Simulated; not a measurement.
# Finite-size error in the hop barrier of the +1 hydrogen vacancy in γ-MgH₂

## What is wanted

Vacancies are one way for hydrogen to move through magnesium hydride. Interstitial hydrogen is another, and this memo does not ask which carries more. When the vacancy carries charge +1, a hydride ion has been removed, and a neighbouring hydride ion hops into the gap. A rate model needs the barrier of this hop for a lone vacancy, but a periodic calculation gives it for a regular array of vacancies. This memo estimates the error from two small cells, tests the estimate on a cell of 192 sites whose own barrier is kept out of the fit, and converts the error into a factor on the hop rate.

The phase is γ-MgH₂ (space group Pbcn), the orthorhombic high-pressure form. The barrier should not be carried over to the ordinary rutile-type hydride.

## Why the error should fall as 1/N

Let a defect with elastic dipole tensor $P$ sit in a cell of volume $V$, in a crystal of stiffness $C$ and compliance $S$. In linear elasticity a uniform strain $\varepsilon$ changes the energy to

$$E(\varepsilon)=E_0+\tfrac{V}{2}\,\varepsilon:C:\varepsilon-P:\varepsilon .$$

The minimum lies at $\varepsilon=S:P/V$. A cell held at zero strain is therefore too high, relative to the stress-free cell, by

$$\frac{P:S:P}{2V}.$$

The stress-free array still contains the interaction of each defect with its images. Between point dipoles this falls as the inverse cube of distance, hence as $1/V$ for cells of like shape.

The charge adds a monopole energy that falls only as $V^{-1/3}$. It is the same at the minimum and the saddle, which have equal charge and are taken to be equally screened, so it cancels in the barrier. The charge–dipole term vanishes because a lattice of equal charges has no field at its own sites. The next electrostatic terms fall as $1/V$.

With $V$ proportional to the number of sites $N$, the barrier becomes

$$E_b(N)=E_b(\infty)+\frac{A}{N},$$

where $A$ collects the differences between saddle and minimum. The argument does not fix its sign.

## Data

The barriers are 0 K energy differences from climbing-image nudged elastic bands at fixed cell, computed with PBEsol. Each band has only a few images between its end points and was relaxed to a finite force threshold. What this costs in the barrier was not measured. Starting structures of one or more of the runs came from the Materials Project.

| quantity | symbol | value | unit | origin |
| --- | --- | --- | --- | --- |
| sites of the withheld cell (shortest repeat 13.27 Å, k-points one point off Γ, path length 2.62 Å) | $N_w$ | 192 | – | from the cell |
| barrier in the largest cell of the fit | $E_n$ | 0.3680 | eV | computed [1] |
| temperature | $T$ | 400 | K | chosen condition |

[1] Computed: unnamed code, plane-wave PAW DFT, PBEsol; nudged elastic band between two relaxed defect structures at fixed charge in a uniform background.

Constants: $k_B$ = 8.6173×10⁻⁵ eV/K.

Cells of the fit: sites, shortest repeat, k-points, path length, x = 100/N and barrier (computed: unnamed code, plane-wave PAW DFT, PBEsol; nudged elastic band between two relaxed defect structures at fixed charge in a uniform background):

| N | shortest repeat (Å) | k-points | path length (Å) | x | E_b (eV) |
| --- | --- | --- | --- | --- | --- |
| 48 | 8.55 | one point off Γ | 2.62 | 2.083 | 0.396 |
| 96 | 8.95 | one point off Γ | 2.66 | 1.042 | 0.368 |

The path lengths, which include the motion of the surrounding atoms, are nearly equal. The straight distance covered by the hopping hydrogen itself agrees less well: it is clearly shorter in the 48-site cell than in the 96-site cell or the withheld one. The relaxed end points thus still depend on the cell, and the fitted slope may contain an effect of this that does not follow 1/N.

## Working

With $x=100/N$, the slope of the line through the two cells is

$$b_E=\frac{0.368-0.396}{1.042-2.083}\ \text{eV}=0.0269\ \text{eV},$$

and its intercept, the barrier of the isolated defect, is

$$a_E=0.396-0.0269\times2.083=0.3400\ \text{eV}.$$

For the withheld cell,

$$x_w=\frac{100}{192}=0.5208,$$

$$E_w=0.3400+0.0269\times0.5208=0.354\ \text{eV}.$$

Going from the 96-site cell to the isolated defect changes the barrier by

$$\delta E=0.3400-0.3680=-0.028\ \text{eV}.$$

This equals the drop already seen between 48 and 96 sites, as a 1/N law requires: each doubling removes half of the error that remains.

At 400 K, with the same attempt frequency in both cases, the rate changes by

$$f=\exp\!\left(\frac{0.028}{8.6173\times10^{-5}\times400}\right)=2.3 .$$

The 96-site barrier thus makes the hop too slow by this factor. To hold the size error under 0.02 eV, the cell needs about

$$N_{0.02}=\frac{100\times0.0269}{0.02}=130\ \text{sites}.$$

The 192-site cell meets this. By the line its remaining error is $0.354-0.3400=0.014$ eV.

| quantity | model | reference value | unit | model less reference |
| --- | --- | --- | --- | --- |
| barrier of the withheld cell: line against its own band | 0.354 | 0.354 (a) | eV | 0 |
| the same, largest cell of the fit taken as converged | 0.3680 | 0.354 (a) | eV | +0.014 |

(a) Full calculation, as in [1].

## Answer and doubt

The line agrees with the withheld band to within rounding. The fitted barriers are themselves rounded, which can shift the line's value by about one unit in its last digit, so the difference of 0 in the table is not an exact match. Taking the 96-site cell as converged would have left the barrier 0.014 eV too high. For the isolated vacancy the value to use is 0.34 eV, with a size doubt of roughly 0.01 eV if the 1/N law holds beyond 192 sites. The unmeasured error of the bands themselves comes on top.

The size doubt remains because the cells are not all of like shape. Doubling the volume at fixed shape should lengthen the shortest repeat by about a quarter, yet from 48 to 96 sites it grows only from 8.55 to 8.95 Å. The vacancies in fact repeat on three kinds of lattice: body-centred for 48 sites, a plain rectangular box for 96 and face-centred for 192. The constant $A$ therefore need not be the same in all three. Since the three barriers still fall on one line, either shape matters little here, or its effect is offset by another error, such as that of the single k-point, of the coarse bands or of the end points in the smallest cell.

The comparison says nothing about the functional, which both sides share. A PBEsol barrier may be wrong by roughly 0.05 eV, a factor of about four in the rate at 400 K, and the zero-point motion of hydrogen can shift it by a few hundredths of an eV. Both can matter as much as the size correction.

## What would improve the number

A larger cell of the same shape as the 192-site one would check the last 0.014 eV. Bands with more images, a tighter force threshold and a denser k-mesh would show whether differences of about 0.01 eV between cells can be trusted. A hybrid-functional barrier and the vibrational modes at minimum and saddle would address the larger doubts. A diffusion coefficient also needs the other hops of the hydrogen network, the concentration of charged vacancies, and the same quantities for interstitial hydrogen where it contributes.

## What the hit says about γ-MgH₂

In cells of like shape, a leftover monopole term would shrink by only about a fifth per doubling. Had it made up the whole size error, the barrier would have dropped by about 0.02 eV between 96 and 192 sites instead of 0.014 eV. The net charge is held fixed in the calculation, so what is tested is its screening. The result is compatible with equal long-range screening at minimum and saddle, and with a size error made up of elastic and electrostatic terms that fall as $1/V$. It does not decide the matter. The margin is under 0.01 eV, the cells differ in shape, and the errors from the coarse bands and the single k-point are not known to be smaller than that. A monopole part beside the $1/V$ terms is not excluded either. Nor does the result show how much of $A$ is elastic and how much electrostatic.

Wall times in the study that this comes from, which may hold more runs than are used here (PBEsol, charge +1, k-mesh 1×1×1, cutoff 420 eV), all on 4 threads of Arm Neoverse V2, shared host:

| run | formula | atoms | runs | wall time |
| --- | --- | --- | --- | --- |
| relaxation of atoms | Mg16H31 | 47 | 2 | 5.8 to 6.7 s each |
| nudged elastic band | Mg16H31 | 47 | 1 | 35 s |
| SCF | Mg16H31 | 47 | 1 | 3.7 s |
| relaxation of atoms | Mg32H63 | 95 | 2 | 28 to 30 s each |
| nudged elastic band | Mg32H63 | 95 | 1 | 2.2 min |
| relaxation of atoms | Mg64H127 | 191 | 2 | 2.5 to 2.8 min each |
| nudged elastic band | Mg64H127 | 191 | 1 | 13 min |
